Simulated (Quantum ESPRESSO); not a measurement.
# Bands by layer and vacuum level of the (100) face of wurtzite CdS (20-atom slab), part 3 of 6

Aim: the bands that angle-resolved photoemission would see on the (100) face of wurtzite CdS (20-atom slab), and the vacuum level. Spin–orbit coupling is left out of the bands unless a step names it.

Quantum ESPRESSO 7.5; DFT, PBEsol, plane waves, ultrasoft GBRV pseudopotentials, scalar-relativistic.

So far, gap on the k-mesh (eV): step 3 (self-consistent run) 1.09.

## Step 5: Projected DOS and spectra

projwfc.x splits the states by atom and shell, which the spectra need, since each shell has its own cross section.

Contents of projwfc.in:

```
&projwfc
  prefix = 'pes'
  outdir = './tmp'
  filpdos = 'pes'
  ngauss = 0
  degauss = 0.00882
  DeltaE = 0.05
  Emin = -28.03
  Emax = 13.97
/
```

Launch:

```sh
> OMP_NUM_THREADS=1 mpirun -n 4 projwfc.x -in projwfc.in > projwfc.out
```

What it wrote:

```text
[banner, memory and clock lines left out]
Program PROJWFC v.7.5 starts

          URL

     ./tmp/pes.save/

     IMPORTANT: XC functional enforced from input :
     Exchange-correlation= PBESOL
                           (   1   4  10   8   0   0   0)
     Any further DFT definition will be discarded
     Please, verify this is what you really want

     Check: negative core charge=   -0.000001

     negative rho (up, down):  2.058E-01 0.000E+00

     Gaussian broadening (read from input): ngauss,degauss=   0    0.008820

     Calling projwave ....
     one sub-group per band group will be used

     linear algebra parallelized on   4 procs

  Problem Sizes
  natomwfc =          130
  nx       =           65
  nbnd     =          117
  nkstot   =           12
  npwx     =         5791
  nkb      =          360

     Atomic states used for projection
     (read from pseudopotential files):

     state #   1: atom   1 (Cd ), wfc  1 (l=2 m= 1)
     state #   2: atom   1 (Cd ), wfc  1 (l=2 m= 2)
     state #   3: atom   1 (Cd ), wfc  1 (l=2 m= 3)
     state #   4: atom   1 (Cd ), wfc  1 (l=2 m= 4)
     state #   5: atom   1 (Cd ), wfc  1 (l=2 m= 5)
     state #   6: atom   1 (Cd ), wfc  2 (l=0 m= 1)
     state #   7: atom   1 (Cd ), wfc  3 (l=1 m= 1)
     state #   8: atom   1 (Cd ), wfc  3 (l=1 m= 2)
     state #   9: atom   1 (Cd ), wfc  3 (l=1 m= 3)
     state #  10: atom   2 (S  ), wfc  1 (l=0 m= 1)
     state #  11: atom   2 (S  ), wfc  2 (l=1 m= 1)
     state #  12: atom   2 (S  ), wfc  2 (l=1 m= 2)
     state #  13: atom   2 (S  ), wfc  2 (l=1 m= 3)
     state #  14: atom   3 (Cd ), wfc  1 (l=2 m= 1)
     state #  15: atom   3 (Cd ), wfc  1 (l=2 m= 2)
     state #  16: atom   3 (Cd ), wfc  1 (l=2 m= 3)
     state #  17: atom   3 (Cd ), wfc  1 (l=2 m= 4)
     state #  18: atom   3 (Cd ), wfc  1 (l=2 m= 5)
     state #  19: atom   3 (Cd ), wfc  2 (l=0 m= 1)
     state #  20: atom   3 (Cd ), wfc  3 (l=1 m= 1)
[...]
state #  23: atom   4 (S  ), wfc  1 (l=0 m= 1)
     state #  24: atom   4 (S  ), wfc  2 (l=1 m= 1)
     state #  25: atom   4 (S  ), wfc  2 (l=1 m= 2)
     state #  26: atom   4 (S  ), wfc  2 (l=1 m= 3)
[...]
state #  36: atom   6 (S  ), wfc  1 (l=0 m= 1)
     state #  37: atom   6 (S  ), wfc  2 (l=1 m= 1)
     state #  38: atom   6 (S  ), wfc  2 (l=1 m= 2)
     state #  39: atom   6 (S  ), wfc  2 (l=1 m= 3)
[...]
state #  49: atom   8 (S  ), wfc  1 (l=0 m= 1)
     state #  50: atom   8 (S  ), wfc  2 (l=1 m= 1)
     state #  51: atom   8 (S  ), wfc  2 (l=1 m= 2)
     state #  52: atom   8 (S  ), wfc  2 (l=1 m= 3)
[...]
state # 114: atom  18 (S  ), wfc  1 (l=0 m= 1)
     state # 115: atom  18 (S  ), wfc  2 (l=1 m= 1)
     state # 116: atom  18 (S  ), wfc  2 (l=1 m= 2)
     state # 117: atom  18 (S  ), wfc  2 (l=1 m= 3)
[...]
state # 119: atom  19 (Cd ), wfc  1 (l=2 m= 2)
     state # 120: atom  19 (Cd ), wfc  1 (l=2 m= 3)
     state # 121: atom  19 (Cd ), wfc  1 (l=2 m= 4)
     state # 122: atom  19 (Cd ), wfc  1 (l=2 m= 5)
     state # 123: atom  19 (Cd ), wfc  2 (l=0 m= 1)
     state # 124: atom  19 (Cd ), wfc  3 (l=1 m= 1)
     state # 125: atom  19 (Cd ), wfc  3 (l=1 m= 2)
     state # 126: atom  19 (Cd ), wfc  3 (l=1 m= 3)
     state # 127: atom  20 (S  ), wfc  1 (l=0 m= 1)
     state # 128: atom  20 (S  ), wfc  2 (l=1 m= 1)
     state # 129: atom  20 (S  ), wfc  2 (l=1 m= 2)
     state # 130: atom  20 (S  ), wfc  2 (l=1 m= 3)

 k =   0.0000000000  0.0000000000  0.0000000000
==== e(   1) =   -11.05926 eV ====
     psi = 0.132*[#  62]+0.132*[#  75]+0.131*[#  49]+0.131*[#  88]+0.061*[#  36]
          +0.061*[# 101]+0.046*[#  58]+0.046*[#  71]+0.036*[#  23]+0.036*[# 114]
          +0.034*[#  45]+0.034*[#  84]+0.029*[#  32]+0.029*[#  97]+0.007*[#  19]
          +0.007*[# 110]+0.006*[#   6]+0.006*[# 123]+0.004*[#  10]+0.004*[# 127]
          +0.003*[#  33]+0.003*[#  98]+0.003*[#  20]+0.003*[# 111]+0.003*[#   7]
          +0.003*[# 124]+0.002*[#  46]+0.002*[#  85]
    |psi|^2 = 0.999
==== e(   2) =   -10.96807 eV ====
     psi = 0.135*[#  23]+0.135*[# 114]+0.125*[#  49]+0.125*[#  88]+0.085*[#  36]
          +0.085*[# 101]+0.035*[#  32]+0.035*[#  97]+0.021*[#  45]+0.021*[#  84]
          +0.021*[#   6]+0.021*[# 123]+0.016*[#  59]+0.016*[#  72]+0.015*[#  19]
          +0.015*[# 110]+0.012*[#  10]+0.012*[# 127]+0.006*[#   7]+0.006*[# 124]
          +0.005*[#  46]+0.005*[#  85]+0.003*[#  62]+0.003*[#  75]+0.003*[#   1]
          +0.003*[# 118]+0.002*[#  20]+0.002*[# 111]+0.002*[#   9]+0.002*[#  53]
          +0.002*[#  58]+0.002*[#  66]+0.002*[#  71]+0.002*[# 126]+0.001*[#   3]
          +0.001*[#   4]+0.001*[#  40]+0.001*[#  79]+0.001*[# 120]+0.001*[# 121]
          +0.001*[#  22]+0.001*[# 113]
    |psi|^2 = 0.999
==== e(   3) =   -10.86119 eV ====
     psi = 0.246*[#  23]+0.246*[# 114]+0.089*[#  62]+0.089*[#  75]+0.033*[#   6]
          +0.033*[# 123]+0.019*[#  10]+0.019*[# 127]+0.018*[#  33]+0.018*[#  98]
          +0.016*[#  58]+0.016*[#  71]+0.014*[#  19]+0.014*[# 110]+0.012*[#  46]
          +0.012*[#  85]+0.006*[#   7]+0.006*[# 124]+0.006*[#  36]+0.006*[# 101]
          +0.005*[#   1]+0.005*[# 118]+0.005*[#  59]+0.005*[#  72]+0.004*[#  22]
          +0.004*[# 113]+0.003*[#   9]+0.003*[#  32]+0.003*[#  97]+0.003*[# 126]
[...]
+0.001*[# 105]
    |psi|^2 = 0.999
==== e(   4) =   -10.77922 eV ====
     psi = 0.200*[#  23]+0.200*[# 114]+0.115*[#  49]+0.115*[#  88]+0.031*[#  33]
[...]
+0.001*[#  68]+0.001*[#  71]+0.001*[#  95]+0.001*[# 108]
    |psi|^2 = 0.999
==== e(   5) =   -10.68833 eV ====
     psi = 0.135*[#  62]+0.135*[#  75]+0.112*[#  49]+0.112*[#  88]+0.055*[#  36]
[...]
|psi|^2 = 0.999
==== e(   6) =   -10.62225 eV ====
     psi = 0.176*[#  62]+0.176*[#  75]+0.099*[#  36]+0.099*[# 101]+0.085*[#  49]
[...]
+0.001*[#  72]+0.001*[# 127]
    |psi|^2 = 0.999
==== e(   7) =   -10.56726 eV ====
     psi = 0.234*[#  36]+0.234*[# 101]+0.116*[#  49]+0.116*[#  88]+0.023*[#  35]
[...]
+0.001*[#  97]
    |psi|^2 = 0.999
==== e(   8) =   -10.51400 eV ====
     psi = 0.178*[#  62]+0.178*[#  75]+0.143*[#  36]+0.143*[# 101]+0.035*[#  49]
[...]
|psi|^2 = 0.999
==== e(   9) =   -10.16313 eV ====
     psi = 0.328*[#  10]+0.328*[# 127]+0.030*[#   9]+0.030*[# 126]+0.027*[#   4]
[...]
|psi|^2 = 0.999
==== e(  10) =   -10.16300 eV ====
     psi = 0.328*[#  10]+0.328*[# 127]+0.030*[#   9]+0.030*[# 126]+0.027*[#   4]
[...]
|psi|^2 = 0.999
==== e(  11) =    -6.57183 eV ====
[...]
|psi|^2 = 0.999
[...]
+0.002*[#  56]+0.002*[#  69]+0.001*[#  42]+0.001*[#  81]
[...]
+0.001*[#  37]+0.001*[# 102]+0.001*[# 117]+0.001*[# 127]
[...]
+0.007*[# 103]+0.002*[#  18]+0.002*[# 109]
[...]
+0.001*[#  81]+0.001*[#  52]+0.001*[#  91]
[...]
+0.002*[#  37]+0.002*[# 102]+0.001*[#  16]+0.001*[# 107]
[...]
+0.001*[# 109]
[...]
+0.002*[#  16]+0.002*[# 107]
[...]
+0.004*[#  12]+0.004*[# 129]+0.001*[#  31]+0.001*[#  96]
[...]
+0.001*[#  63]+0.001*[#  76]+0.001*[#  29]+0.001*[#  94]
[...]
+0.002*[# 108]+0.001*[#  46]+0.001*[#  85]
[...]
+0.001*[#  12]+0.001*[# 129]
[...]
+0.003*[#  68]+0.003*[# 121]+0.002*[#  52]+0.002*[#  91]
[...]
+0.002*[#  51]+0.002*[#  90]+0.001*[#  15]+0.001*[# 106]
[...]
+0.001*[#  76]+0.001*[# 121]+0.001*[#   3]+0.001*[# 120]
[...]
+0.001*[# 110]
[...]
+0.001*[#  84]+0.001*[# 123]+0.001*[#  43]
[...]
+0.001*[#  63]+0.001*[#  76]
[...]
+0.003*[# 109]+0.002*[#  54]+0.002*[#  67]
[...]
+0.001*[# 118]
[...]
+0.001*[#  36]+0.001*[# 101]
[...]
+0.001*[# 108]+0.001*[#   3]+0.001*[# 120]
[...]
+0.006*[#  70]+0.003*[#  28]+0.003*[#  93]
[...]
+0.002*[#  41]+0.002*[#  80]
[...]
+0.002*[#  82]+0.001*[#  39]+0.001*[# 104]
[...]
+0.004*[# 122]+0.002*[#  12]+0.002*[# 129]
[...]
+0.002*[#  57]+0.002*[#  70]+0.002*[# 129]
[...]
+0.006*[# 109]+0.002*[#   5]+0.002*[# 122]
[...]
+0.001*[#  23]+0.001*[# 114]+0.001*[# 123]
[...]
+0.001*[#   9]+0.001*[# 126]
[...]
+0.001*[# 130]+0.001*[#   9]+0.001*[# 126]
[...]
+0.009*[# 122]+0.003*[#  41]+0.003*[#  80]
[...]
+0.009*[# 122]+0.003*[#  41]+0.003*[#  80]
[...]
+0.001*[# 102]
[...]
+0.001*[#  45]+0.001*[#  84]+0.001*[#  23]+0.001*[# 114]
[...]
+0.001*[#  40]
[...]
+0.001*[#   1]+0.001*[#   7]
[...]
+0.001*[# 118]
[...]
+0.002*[#  61]+0.002*[#  74]+0.002*[# 100]+0.002*[# 128]
[...]
+0.001*[# 124]
[...]
+0.001*[#  20]+0.001*[#  49]+0.001*[#  88]+0.001*[# 111]
[...]
+0.001*[#  62]+0.001*[#  75]
[...]
+0.001*[#  85]
[...]
+0.001*[# 122]
[...]
+0.001*[#  55]+0.001*[# 102]
[...]
+0.001*[#  92]
[...]
+0.001*[#  84]+0.001*[# 107]
[...]
+0.001*[#  88]
[...]
+0.001*[# 111]+0.001*[# 115]
[...]
+0.001*[#   3]
[...]
+0.001*[# 119]
[...]
+0.002*[#  65]+0.002*[#  78]
[...]
+0.001*[#  65]+0.001*[#  78]
[...]
+0.002*[# 116]+0.002*[#  21]+0.002*[# 112]
[...]
+0.001*[#  88]+0.001*[#  23]+0.001*[# 114]
[...]
k =   0.0000000000  0.1540003437  0.0000000000
[...]
+0.001*[#  84]+0.001*[# 101]
[...]
+0.001*[# 114]+0.001*[# 127]
[...]
+0.001*[#  97]+0.001*[#  53]+0.001*[#  66]
[...]
+0.001*[#  23]+0.001*[# 114]+0.001*[# 128]
[...]
+0.001*[#  18]+0.001*[# 109]
[...]
+0.001*[#   3]+0.001*[# 120]
[...]
+0.001*[#  10]+0.001*[# 127]
[...]
+0.002*[#  10]+0.002*[# 127]
[...]
psi 
[... cut ...]
77]+0.001*[# 101]+0.001*[#  49]+0.001*[#  88]

[...]
k =  -0.5000000000 -0.3080006875  0.0000000000
[...]
+0.007*[# 118]+0.002*[#  13]+0.002*[# 130]
[...]
+0.007*[# 118]+0.002*[#  13]+0.002*[# 130]
[...]
+0.001*[# 123]
[...]
+0.001*[# 123]
[...]
+0.001*[# 104]
[...]
+0.001*[# 104]
[...]
+0.002*[# 112]+0.001*[#  56]+0.001*[#  69]+0.001*[#  40]
[...]
+0.002*[# 112]+0.001*[#  56]+0.001*[#  69]+0.001*[#  40]
[...]
+0.001*[#  58]+0.001*[#  66]+0.001*[#  71]+0.001*[# 120]
[...]
+0.001*[#  58]+0.001*[#  66]+0.001*[#  71]+0.001*[# 120]
[...]
+0.001*[#  84]+0.001*[# 130]+0.001*[#  40]+0.001*[#  79]
[...]
+0.001*[#  84]+0.001*[# 130]+0.001*[#  40]+0.001*[#  79]
[...]
+0.003*[# 119]+0.001*[#  64]+0.001*[#  77]
[...]
+0.003*[# 119]+0.001*[#  64]+0.001*[#  77]
[...]
+0.001*[#  81]+0.001*[#  83]+0.001*[# 105]+0.001*[# 117]
    |psi|^2 = 0.998
==== e(  26) =    -6.23158 eV ====
     psi = 0.135*[#  55]+0.135*[#  68]+0.077*[#  31]+0.077*[#  96]+0.044*[#  53]
[...]
+0.001*[#  81]+0.001*[#  83]+0.001*[# 105]+0.001*[# 117]
    |psi|^2 = 0.998
==== e(  27) =    -6.20025 eV ====
     psi = 0.218*[#   1]+0.218*[# 118]+0.133*[#   3]+0.133*[# 120]+0.096*[#   4]
[...]
+0.001*[#  95]
    |psi|^2 = 0.998
==== e(  28) =    -6.20025 eV ====
     psi = 0.218*[#   1]+0.218*[# 118]+0.133*[#   3]+0.133*[# 120]+0.096*[#   4]
[...]
+0.001*[#  95]
    |psi|^2 = 0.998
==== e(  29) =    -6.18893 eV ====
     psi = 0.186*[#  42]+0.186*[#  81]+0.098*[#  57]+0.098*[#  70]+0.092*[#  40]
[...]
+0.001*[#  89]
    |psi|^2 = 0.998
==== e(  30) =    -6.18893 eV ====
     psi = 0.186*[#  42]+0.186*[#  81]+0.098*[#  57]+0.098*[#  70]+0.092*[#  40]
[...]
+0.001*[#  89]
    |psi|^2 = 0.998
==== e(  31) =    -6.06136 eV ====
     psi = 0.205*[#  31]+0.205*[#  96]+0.065*[#  55]+0.065*[#  68]+0.055*[#  43]
[...]
+0.001*[#  44]+0.001*[#  83]
    |psi|^2 = 0.998
==== e(  32) =    -6.06136 eV ====
     psi = 0.205*[#  31]+0.205*[#  96]+0.065*[#  55]+0.065*[#  68]+0.055*[#  43]
[...]
+0.025*[#  54]+0.025*[#  67]+0.012*[#  29]+0.012*[#  94]+0.010*[#  42]
          +0.010*[#  81]+0.009*[#  53]+0.009*[#  66]+0.007*[#  38]+0.007*[# 103]
          +0.006*[#   3]+0.006*[# 120]+0.006*[#  30]+0.006*[#  95]+0.004*[#  27]
          +0.004*[#  92]+0.003*[#   2]+0.003*[# 119]+0.003*[#   4]+0.003*[# 121]
          +0.003*[#   1]+0.003*[# 118]+0.002*[#  41]+0.002*[#  80]+0.002*[#   5]
          +0.002*[# 122]+0.002*[#  14]+0.002*[#  63]+0.002*[#  76]+0.002*[# 105]
          +0.001*[#  44]+0.001*[#  83]
    |psi|^2 = 0.998
==== e(  33) =    -6.05525 eV ====
     psi = 0.240*[#  44]+0.240*[#  83]+0.050*[#  30]+0.050*[#  95]+0.044*[#  14]
          +0.044*[# 105]+0.043*[#  29]+0.043*[#  94]+0.017*[#  57]+0.017*[#  70]
          +0.016*[#  42]+0.016*[#  81]+0.016*[#  28]+0.016*[#  93]+0.016*[#  16]
          +0.016*[# 107]+0.013*[#  37]+0.013*[# 102]+0.009*[#  27]+0.009*[#  92
```

The job ended after 6.4 s (4 MPI ranks of Arm Neoverse V1, shared host).

This step gave:

- zero of energy: valence-band maximum
- gap from the DOS mesh: 1.091 eV
- share of occupied states in no projected shell: 0.0017 of the occupied states in the window

The DOS has structure finer than the step of the table below, so its rows give means over 0.5 eV, whole bins alone (the curve runs from -12.8 to 6.15 eV). Peaks (eV: height): total -11.95: 40.9, -7.65: 140, -1.25: 28.4, 5.35: 22.3; Cd 4d -7.65: 133; S 3p -7.65: 6.82, -3.95: 11.4, -1.25: 22.1, 5.35: 3.67; S 3s -11.95: 29.4, -11.45: 11.0; Cd 5p -11.95: 6.69, 2.95: 4.55, 4.75: 4.53, 5.35: 9.97.

The DOS by E, zero at the valence-band maximum; means over each step; values in states/eV/cell:

```
E (eV)    total    Cd 4d     S 3p     S 3s    Cd 5p    Cd 5s
 -12.5     3.23    0.113  0.00620     2.31    0.361    0.440
 -12.0     28.1     2.17   0.0399     20.1     4.43     1.28
 -11.5     8.62    0.906   0.0456     6.05     1.27    0.339
 -11.0    0.100   0.0114   5.5e-4   0.0704   0.0151  0.00302
 -10.5        0        0        0        0        0        0
 -10.0        0        0        0        0        0        0
  -9.5        0        0        0        0        0        0
  -9.0        0        0        0        0        0        0
  -8.5  0.00139  0.00129   9.7e-5        0        0        0
  -8.0     21.0     19.6     1.21   0.0513   0.0575   0.0540
  -7.5      118      113     4.05    0.267    0.425    0.309
  -7.0     52.8     49.9    0.816     1.00    0.661    0.328
  -6.5     7.69     6.85   0.0798    0.482    0.229   0.0487
  -6.0        0        0        0        0        0        0
  -5.5        0        0        0        0        0        0
  -5.0   7.2e-4        0   4.2e-4        0   1.1e-4   1.8e-4
  -4.5     2.08   0.0551     1.22  0.00986    0.205    0.592
  -4.0     16.8    0.686     9.73    0.213     1.10     5.01
  -3.5     9.80    0.590     5.57    0.321    0.675     2.61
  -3.0     7.40    0.455     4.35    0.321     1.02     1.25
  -2.5     11.2    0.550     7.18    0.253     2.29    0.942
  -2.0     15.1    0.703     10.5    0.175     3.04    0.613
  -1.5     22.1     1.18     16.6    0.178     3.55    0.533
  -1.0     19.7     1.13     15.7   0.0845     2.54    0.224
  -0.5     14.0    0.768     11.9   0.0795     1.11   0.0795
   0.0     1.89    0.130     1.63  0.00401    0.110  0.00502
   0.5  0.00108        0   8.9e-4        0   5.4e-5   3.6e-5
   1.0    0.158   5.8e-4   0.0149   0.0317  0.00534    0.102
   1.5    0.204  0.00170   0.0384   0.0319   0.0229    0.105
   2.0     1.27  0.00972    0.267    0.184    0.201    0.580
   2.5     2.69   0.0159    0.544    0.342    0.625     1.10
   3.0     8.82   0.0411     1.35    0.875     3.18     3.06
   3.5     10.8   0.0455     1.85     1.25     3.20     3.87
   4.0     10.8   0.0514     1.97    0.983     3.08     3.97
   4.5     10.2   0.0541     2.19    0.475     3.56     2.90
   5.0     9.92   0.0661     1.89    0.350     4.44     1.65
   5.5     17.8   0.0979     2.79    0.612     8.11     2.55
```

Sums over each group's atoms; a table of it gives point samples, which can step over narrow peaks. DOS of the group against E, zero at the valence-band maximum; 7 of 25 lines; values in states/eV:

```
E (eV)  other layers: Cd 4d  other layers: S 3p  middle: Cd 4d  layer 3: Cd 4d  layer 1: Cd 4d  layer 2: Cd 4d  middle: S 3p
   -12                 1.29              0.0225          0.674           0.307           0.199           0.105        0.0106
   -11               5.8e-4              2.8e-5              0               0          2.9e-4          2.9e-4             0
   -10                    0                   0              0               0               0               0             0
    -9                    0                   0              0               0               0               0             0
    -8                 6.21               0.443          0.926           0.930            4.31           0.255        0.0608
    -7                 24.3               0.395           6.84            2.26            1.13            13.5         0.101
    -6                    0                   0              0               0               0               0             0
    -5                    0                   0              0               0               0               0             0
    -4                0.358                5.34          0.169          0.0750          0.0683          0.0580          2.45
    -3                0.233                2.08         0.0934          0.0444          0.0436          0.0455         0.881
    -2                0.359                5.25          0.140          0.0806          0.0593          0.0591          2.17
    -1                0.564                7.66          0.249           0.114          0.0868           0.109          3.18
     0               0.0565               0.634        0.00931         0.00518          0.0124          0.0235         0.119
     1               3.8e-4             0.00878              0               0          1.7e-4          1.4e-4        7.4e-4
     2              0.00509               0.146        0.00147          7.8e-4         0.00214          7.6e-4        0.0450
     3               0.0222               0.712        0.00423         0.00519         0.00873         0.00391         0.189
     4               0.0253               0.973         0.0115         0.00528         0.00552         0.00405         0.385
     5               0.0280               0.804         0.0141         0.00551         0.00564         0.00408         0.351
     6               0.0244               0.796        0.00716         0.00348         0.00700         0.00515         0.314
```

This run's widths, added to any smearing of the DOS itself: Gaussian 0.2 eV, Lorentzian 0.1 eV plus 0.03 an eV of depth. The intensity by binding energy, zero at the valence-band maximum; values in % of the maximum within 13 eV:

```
binding energy (eV)  21.2 eV  100 eV  900 eV  1486.7 eV  5950 eV
               -1.0    0.788   0.383   0.133      0.129    0.156
               -0.5     1.45   0.668   0.184      0.174    0.208
                0.0     8.86    3.89   0.639      0.565    0.587
                0.5     50.0    21.6    2.97       2.55     2.62
                1.0     60.1    23.4    3.83       3.36     3.79
                1.5     62.9    23.8    4.13       3.69     4.81
                2.0     42.1    16.2    2.88       2.63     3.95
                2.5     29.1    11.6    2.31       2.20     4.02
                3.0     19.5    8.59    1.97       1.95     4.22
                3.5     23.5    10.7    2.49       2.52     6.27
                4.0     33.2    14.0    3.23       3.28     9.03
                4.5     7.76    3.50    1.29       1.30     2.52
                5.0     2.50    1.74    1.22       1.22     1.48
                5.5     2.48    2.20    1.89       1.89     2.05
                6.0     4.08    4.13    3.81       3.81     3.98
                6.5     14.7    16.3    15.2       15.2     15.8
                7.0     55.2    59.3    57.5       57.4     58.3
                7.5     98.6    98.5    99.2       99.1     99.1
                8.0     34.3    35.7    32.4       32.3     32.1
                8.5     6.46    6.77    6.24       6.23     6.35
                9.0     2.71    2.96    2.66       2.67     2.86
                9.5     1.53    1.86    1.55       1.57     1.86
               10.0    0.993    1.54    1.11       1.15     1.61
               10.5    0.703    1.81    1.02       1.09     1.97
               11.0        -    4.00    1.59       1.79     4.31
               11.5        -    13.8    4.67       5.46     15.2
               12.0        -    20.3    8.00       9.60     28.5
               12.5        -    7.26    2.84       3.41     10.2
```

[end of part 3 of 6]

[Logs are printed without paths, hosts, clocks, repeated set-up lines and the standing remarks that a program may print on its own settings, such as how far it seeks lower states.]

[Hosts, paths, dates, database ids (printed as entryN), source tags and the programs' standing remarks are cut or masked in the printed files.]

[Maps of the electrostatic potential energy from the unnamed code leave out the sawtooth potential of an applied field or a dipole correction, so their vacuum need not be flat; work functions include it.]
